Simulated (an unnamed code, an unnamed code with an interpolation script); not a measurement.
# From a coarse GW mesh to bands everywhere: K2PdBr4 (P4/mmm)

G0W0 gives levels on a mesh alone; what do the bands of K2PdBr4 (P4/mmm) look like between the points?

Calculated with the unnamed code; LDA, Wannier functions and G0W0, plane waves, PAW.

Report form: the programs' logs are mostly left out.

## 1. The structure

It takes space group P4/mmm (No. 123, tetragonal). The conventional cell has a = 7.409 Å, b = 7.409 Å, c = 4.309 Å, α = 90.00°, β = 90.00°, γ = 90.00°. Nearest to K lie 8 Br at 3.40 Å. Pd has 4 Br at 2.44 Å nearest. Nearest to Br lie 1 Pd at 2.44 Å and 4 K at 3.40 Å. Farther neighbours and most contacts between anions are not listed.

The cell and positions come from the Crystallography Open Database and are kept as given unless a step says otherwise.

## 2. LDA bands

Levels along a band path, at the cheap level, show where the edges lie and whether the meshes to come will hold them.

This step: DFT, LDA, plane waves, PAW; PAW set soft_1.

Input file input.yaml:

```yaml
crystal:
  lattice:
    - [7.409, 0.0, 0.0]
    - [0.0, 7.409, 0.0]
    - [0.0, 0.0, 4.309]
  atoms:
    - { symbol: K, position: [0.5, 0.0, 0.5] }
    - { symbol: K, position: [0.0, 0.5, 0.5] }
    - { symbol: Pd, position: [0.0, 0.0, 0.0] }
    - { symbol: Br, position: [0.23323, 0.23323, 0.0] }
    - { symbol: Br, position: [0.76677, 0.23323, 0.0] }
    - { symbol: Br, position: [0.76677, 0.76677, 0.0] }
    - { symbol: Br, position: [0.23323, 0.76677, 0.0] }
kpoints:
  mp_grid: { grid: [2, 2, 4] }
  band_path:
    path:
      - [[0.0, 0.0, 0.0], [0.0, 0.5, 0.0], [0.5, 0.5, 0.0], [0.0, 0.0, 0.0], [0.0, 0.0, 0.5], [0.0, 0.5, 0.5], [0.5, 0.5, 0.5], [0.0, 0.0, 0.5]]
      - [[0.0, 0.5, 0.0], [0.0, 0.5, 0.5]]
      - [[0.5, 0.5, 0.0], [0.5, 0.5, 0.5]]
    npoints: 10
hamiltonian:
  xc: lda
  pseudopotentials: { kind: paw, paw: { folder: soft_1 }, xc_functional: pbe }
scf:
  occupations: { method: fermi_dirac, width: 0.02 }
  n_extra_bands: 125
output:
  eigenvalues: true
  fatbands: true
  write_density: true
  write_potential: true
  elf: true
  volumetric_format: npy
```

Command:

```sh
dft run input.yaml --threads 8 --pin off --max-ram 18432MiB --backend cpu --events-out ev --progress --plain --runs-dir out
```

Wall time 18 s (8 threads of Intel Xeon at 2.60GHz (Ice Lake), shared host); peak memory 2.5 GiB; 2.3 min of CPU time.

Numbers from this step:

```yaml
filled_bands: 32
gap: 1.081 eV
valence_top_at: X
conduction_bottom_at: M
least_direct_gap: 1.109 eV
```

The gap is indirect, with the least direct gap 0.03 eV higher.

The electronic bands at the labelled points (eV, zero at the top of the highest nominally filled band):

```
    point  band 29  band 30  band 31  band 32  band 33  band 34  band 35  band 36
        Γ    -0.87    -0.47    -0.08    -0.08     2.06     3.44     4.71     6.16
  halfway    -0.70    -0.63    -0.10    -0.04     1.87     3.84     5.08     5.58
        X    -0.84    -0.65    -0.11     0.00     1.70     4.63     4.71     5.84
  halfway    -0.82    -0.39    -0.07    -0.01     1.37     4.91     5.02     5.90
        M    -0.81    -0.29    -0.03    -0.03     1.08     5.36     5.36     5.51
  halfway    -0.79    -0.46    -0.05    -0.05     1.60     4.22     5.39     5.72
        Γ    -0.87    -0.47    -0.08    -0.08     2.06     3.44     4.71     6.16
  halfway    -0.54    -0.40    -0.24    -0.24     2.09     4.34     5.06     5.41
        Z    -0.37    -0.37    -0.34    -0.22     2.11     3.98     5.56     5.70
  halfway    -0.55    -0.43    -0.35    -0.19     1.93     4.21     5.96     6.00
        R    -0.56    -0.50    -0.34    -0.16     1.78     4.52     5.89     6.45
  halfway    -0.47    -0.42    -0.39    -0.15     1.50     4.69     6.07     6.56
        A    -0.45    -0.45    -0.36    -0.14     1.25     4.90     6.39     6.68
  halfway    -0.47    -0.41    -0.41    -0.17     1.70     4.42     6.16     6.30
        Z    -0.37    -0.37    -0.34    -0.22     2.11     3.98     5.56     5.70
jump to X    -0.84    -0.65    -0.11     0.00     1.70     4.63     4.71     5.84
  halfway    -0.63    -0.46    -0.33    -0.19     1.74     5.12     5.46     5.79
        R    -0.56    -0.50    -0.34    -0.16     1.78     4.52     5.89     6.45
jump to M    -0.81    -0.29    -0.03    -0.03     1.08     5.36     5.36     5.51
  halfway    -0.46    -0.32    -0.28    -0.28     1.16     5.45     6.27     6.44
        A    -0.45    -0.45    -0.36    -0.14     1.25     4.90     6.39     6.68
```

Valence density in the ab plane at fractional z = 0.000, with atoms of Pd and Br within 0.2 Å of it. It is the smooth field of the valence electrons, not physical close to the nuclei.

Ten steps, logarithmic in the rise over the least value, from '0' (0 e/Å³) to '9' (15 e/Å³), each cell a mean:
```
985322211111111222469
764333221111122333346
433444432111123444334
223444442111234444432
223421443111234304432
123443442111234434432
123444432111123444321
112333321111122333221
111222211111111222111
111111111111111111111
111111111111111111111
111111111111111111111
112222221111112232211
122344322111123444321
123444432111234444422
223431442111234314432
223433442111234424432
333444432111234444433
653333322111123333345
875322221111112222368
986322111111111122479
```
Columns run along a (7.4 Å), rows up along b (7.4 Å). Atoms in or near the plane, at fractional coordinates: Pd at (0.00, 0.00), Br at (0.23, 0.23), Br at (0.77, 0.23), Br at (0.77, 0.77), Br at (0.23, 0.77).

ELF in the ab plane at fractional z = 0.000, with atoms of Pd and Br within 0.2 Å of it. It is the smooth field of the valence electrons, not physical close to the nuclei.

Ten even steps from '_' (0.00) to '@' (0.89), each cell a mean:
```
------::::::::::..________..::::::::::==--
++--::==**######++..____--**######**--::==
--::++%%%%@@@@@@%%--__..++%%@@@@%%%%##--::
..--##%%====%%@@%%==__..##@@@@**--**%%**::
..==%%##____++@@%%==__..##@@@@::__--%%##::
..++@@%%==::**@@%%==__..**%%@@==::**@@##::
__==%%@@@@%%@@%%**::____==##@@@@@@@@@@##::
__--##@@@@@@%%**==..____::++##%%@@@@%%**..
__..==**##**++--..________::==**####++--__
______........________________........____
__________________________________________
____::======--::__________..::======--..__
__::**%%@@%%##++--______..==**%%%%%%%%++..
__==%%@@@@@@@@##++::____--**%%@@@@@@@@##::
..++@@@@##++%%@@##--__..++%%@@**++%%@@##::
..++%%##..__++@@%%==__..**@@%%::__==@@##::
..==%%##::..##@@@@==__..##@@@@==__==%%**::
::::**%%####@@@@%%==__..**@@@@%%##%%%%==::
==::--**%%%%@@%%**::____==##%%@@%%##++::--
==--::::==++++==::______..--==++==--::----
::====::......________________......--++--
```
Columns run along a (7.4 Å), rows up along b (7.4 Å). Atoms in or near the plane, at fractional coordinates: Pd at (0.00, 0.00), Br at (0.23, 0.23), Br at (0.77, 0.23), Br at (0.77, 0.77), Br at (0.23, 0.77).

## 3. Wannier functions (Br:4p Pd:4d) on 4×4×8

Localised functions give a small Hamiltonian that interpolates between mesh points at no cost.

This step: maximally localised Wannier functions, LDA, plane waves, PAW; PAW set soft_1.

input.yaml, the sections that differ from step 2:

```yaml
kpoints:
  mp_grid: { grid: [2, 2, 4] }
scf:
  occupations: { method: fixed }
  n_extra_bands: 125
output:
  wannier:
    kmesh: [4, 4, 8]
    projections: [{ species: Br, l: p, shell: 4 }, { species: Pd, l: d, shell: 4 }]
    minimise: true
    write_hr: true
    seedname: w
    conv_tol: 1.0e-06
    max_iter: 20000
    stability_check: false
    disentanglement:
      window: [-2.0, 6.99]
      frozen_window: [-2.0, 3.99]
      conv_tol: 1.0e-08
# crystal, hamiltonian: as in step 2
```

The job ended after 17 s (8 threads; peak memory 2.2 GiB; 2 min of CPU time).

w.win, one line in 2:

```text
! dft wannier90 interface
! states of the run's bands (counted from 1): 1-34
num_wann  = 17
conv_tol = 1e-6
dis_win_min = -2.0
dis_froz_min = -2.0
dis_num_iter = 10000
guiding_centres = true

Ang
                      0.0                    7.409                      0.0
end unit_cell_cart
begin atoms_frac
K                        0.0                      0.5                      0.5
Br                   0.23323                  0.23323                      0.0
Br                   0.76677                  0.76677                      0.0
end atoms_frac
mp_grid = 4 4 8
```

This step gave:

```yaml
gauge_invariant_spread: 25.47 Å²
diagonal_spread: 6.92e-5 Å²
off_diagonal_spread: 0.4609 Å²
total_spread: 25.94 Å²
least_projectability: 0.8127
localisation_steps: 23
disentanglement_steps: 14
r_m_s_interpolation_error: 1.80e-4 eV
r_m_s_error_near_the_gap: 2.23e-4 eV
```

Near the gap the model misses directly solved bands by 0.2 meV r.m.s. and by 2 meV at most in the window tested. This tests the starting bands, not the corrections carried with them.

Wannier functions, by row:

```
function  x (Å)  y (Å)  z (Å)  spread (Å²)  nearest atom  distance (Å)
       1  1.714  1.714      0        1.756           Br4         0.019
       2  1.742  1.679      0        1.765           Br4         0.051
       3  1.679  1.742      0        1.765           Br4         0.051
       4  5.695  1.714      0        1.756           Br5         0.019
       5  5.667  1.679      0        1.765           Br5         0.051
       6   5.73  1.742      0        1.765           Br5         0.051
       7  5.695  5.695      0        1.756           Br6         0.019
       8  5.667   5.73      0        1.765           Br6         0.051
       9   5.73  5.667      0        1.765           Br6         0.051
      10  1.714  5.695      0        1.756           Br7         0.019
      11  1.742   5.73      0        1.765           Br7         0.051
      12  1.679  5.667      0        1.765           Br7         0.051
      13      0      0      0        1.057           Pd3             0
      14      0      0      0        0.864           Pd3             0
      15      0      0      0        0.864           Pd3             0
      16      0      0      0        0.882           Pd3             0
      17      0      0      0        1.124           Pd3             0
```

Frozen up to 1.58 eV; above it the model need not follow the bands. Electronic bands along the path, in eV, zero at the valence-band top:

```
    point  band 29  band 30  band 31  band 32  band 33
        Γ    -0.87    -0.47    -0.08    -0.08     2.06
  halfway    -0.70    -0.63    -0.10    -0.04     1.87
        X    -0.84    -0.65    -0.11     0.00     1.70
  halfway    -0.82    -0.39    -0.07    -0.01     1.37
        M    -0.81    -0.29    -0.03    -0.03     1.08
  halfway    -0.79    -0.46    -0.05    -0.05     1.60
        Γ    -0.87    -0.47    -0.08    -0.08     2.06
  halfway    -0.54    -0.40    -0.24    -0.24     2.09
        Z    -0.37    -0.37    -0.34    -0.22     2.11
  halfway    -0.55    -0.43    -0.35    -0.19     1.93
        R    -0.56    -0.50    -0.34    -0.16     1.78
  halfway    -0.47    -0.42    -0.39    -0.15     1.50
        A    -0.45    -0.45    -0.36    -0.14     1.25
  halfway    -0.47    -0.41    -0.41    -0.17     1.70
        Z    -0.37    -0.37    -0.34    -0.22     2.11
jump to X    -0.84    -0.65    -0.11     0.00     1.70
  halfway    -0.63    -0.46    -0.33    -0.19     1.74
        R    -0.56    -0.50    -0.34    -0.16     1.78
jump to M    -0.81    -0.29    -0.03    -0.03     1.08
  halfway    -0.46    -0.32    -0.28    -0.28     1.16
        A    -0.45    -0.45    -0.36    -0.14     1.25
```

The same for Kohn-Sham, solved directly:

```
point  band 29  band 30  band 31  band 32  band 33
    Γ    -0.87    -0.47    -0.08    -0.08     2.06
    X    -0.84    -0.65    -0.11     0.00     1.70
    M    -0.81    -0.29    -0.03    -0.03     1.08
    Γ    -0.87    -0.47    -0.08    -0.08     2.06
    Z    -0.37    -0.37    -0.34    -0.22     2.11
    R    -0.56    -0.50    -0.34    -0.16     1.78
    A    -0.45    -0.45    -0.36    -0.14     1.25
    Z    -0.37    -0.37    -0.34    -0.22     2.11
    X    -0.84    -0.65    -0.11     0.00     1.70
    R    -0.56    -0.50    -0.34    -0.16     1.78
    M    -0.81    -0.29    -0.03    -0.03     1.08
    A    -0.45    -0.45    -0.36    -0.14     1.25
```

## 4. G0W0 at every point of the mesh: 2×2×4 mesh, 796 empty bands, screening to 130 eV, PAW set soft_1 files

Now the one-shot GW correction: screening in the RPA, then the self-energy of the levels asked for.

This step: G0W0 on LDA, plane waves, PAW; PAW set soft_1.

input.yaml, the sections that differ from step 3:

```yaml
scf:
  occupations: { method: fixed }
gw:
  n_empty_bands: 796
  ecut_chi: 130.0
  qp_bands: [v16, c1]
  screening: { model: contour_deformation }
# crystal, kpoints, hamiltonian: as in step 3
# output: removed
```

Wall time 4 min (8 threads); peak memory 8.7 GiB; 29 min of CPU time.

Numbers from this step:

```
bands summed                                 : 828
RPA ε∞ on this mesh (eigenvalues)            : 2.504, 3.292, 3.292
plane waves in the screening matrix          : 777
q-points in the mesh                         : 16
G0W0 gap on the mesh                         : 3.143 eV
k of the valence top                         : -0.5, -0.5, -0.5
k of the conduction bottom                   : -0.5, -0.5, 0
starting gap on the mesh                     : 1.081 eV
Z at the valence top                         : 0.7338
Z at the conduction bottom                   : 0.7689
least direct G0W0 gap on the computed points : 3.186 eV
```

The gap on the mesh goes from 1.08 eV to 3.14 eV, a correction of +2.06 eV, though a band edge has moved to another state.

## 5. Interpolating the corrections

A script adds the corrections, carried to the Wannier functions and back, to the LDA levels, along the path and on a 9×9×13 mesh.

| Item | Value |
| --- | --- |
| G0W0 gap over the zone | 3.143 eV |
| valence top at | A |
| conduction bottom at | M |
| starting gap over the zone | 1.081 eV |
| least direct G0W0 gap | 3.186 eV |
| G0W0 gap on the mesh | 3.143 eV |
| valence width, start | 4.258 eV |
| valence width, G0W0 | 4.095 eV |
| gap by a rigid shift | 3.143 eV |

Levels solved directly plus the interpolated quasiparticle correction. Limits: finite bands, cutoff and mesh; no spin polarisation; d states lean on the start; no spin-orbit coupling; coarse k mesh. The quasiparticle bands at the labelled points (eV, zero at the valence-band top of each set):

```
    point  band 29  band 30  band 31  band 32  band 33
        Γ    -0.79    -0.75    -0.08    -0.08     4.15
  halfway    -0.78    -0.62    -0.10    -0.05     3.95
        X    -0.76    -0.57    -0.11    -0.01     3.78
  halfway    -0.75    -0.35    -0.08    -0.03     3.43
        M    -0.74    -0.26    -0.04    -0.04     3.14
  halfway    -0.76    -0.43    -0.06    -0.06     3.66
        Γ    -0.79    -0.75    -0.08    -0.08     4.15
  halfway    -0.69    -0.42    -0.22    -0.22     4.17
        Z    -0.63    -0.33    -0.33    -0.07     4.20
  halfway    -0.54    -0.38    -0.31    -0.04     4.01
        R    -0.49    -0.42    -0.30    -0.02     3.86
  halfway    -0.40    -0.37    -0.34    -0.01     3.58
        A    -0.38    -0.38    -0.31     0.00     3.35
  halfway    -0.42    -0.36    -0.36    -0.03     3.78
        Z    -0.63    -0.33    -0.33    -0.07     4.20
jump to X    -0.76    -0.57    -0.11    -0.01     3.78
  halfway    -0.54    -0.38    -0.29    -0.17     3.82
        R    -0.49    -0.42    -0.30    -0.02     3.86
jump to M    -0.74    -0.26    -0.04    -0.04     3.14
  halfway    -0.37    -0.28    -0.24    -0.24     3.24
        A    -0.38    -0.38    -0.31     0.00     3.35
```

The same for LDA:

(Unchanged from step 3.)

Minima of the lowest conduction band, from levels solved directly at the displaced points, plus the interpolated correction; masses are left empty at degenerate points, on flat bands and where the interpolated correction rules the curvature; G0W0 masses are rough. Conduction valleys, by row:

```
point  k (reciprocal lattice)  valleys in the zone  G0W0 level above the valence top (eV)  LDA level above the valence top (eV)  G0W0 principal masses (m_e)  LDA principal masses (m_e)
    M     -0.500 -0.500 0.000                    1                                  3.143                                 1.081            0.524 0.524 4.215           0.512 0.512 4.999
```

Second differences of levels solved directly at the displaced points, plus the interpolated correction, at the quasiparticle band edges; no spin-orbit coupling; left empty where the band is flat or the interpolated correction rules the curvature. Effective masses, by row:

```
 carrier  point  Cartesian direction  band  LDA mass (m_e)  G0W0 mass (m_e)
    hole      A                  001    32           1.207            1.013
    hole      A                  111    32           3.137            2.618
electron      M                  100    33            0.51            0.523
electron      M                  010    33            0.51            0.523
electron      M                  001    33           5.016            4.227
electron      M                  110    33           0.511            0.524
electron      M                  111    33           0.729            0.739
```

[end of part 1 of 2]

[Paths, hosts, dates, memory and timing lines, banners, echoed tables and standing remarks are left out of the program output.]

[Logs are printed without paths, hosts, clocks, repeated set-up lines and the standing remarks that a program may print on its own settings, such as how far it seeks lower states.]

[Runs of the session that timed out or met a known fault of the program may be left out.]

[Hosts, paths, dates, database ids (printed as entryN), source tags and the programs' standing remarks are cut or masked in the printed files.]
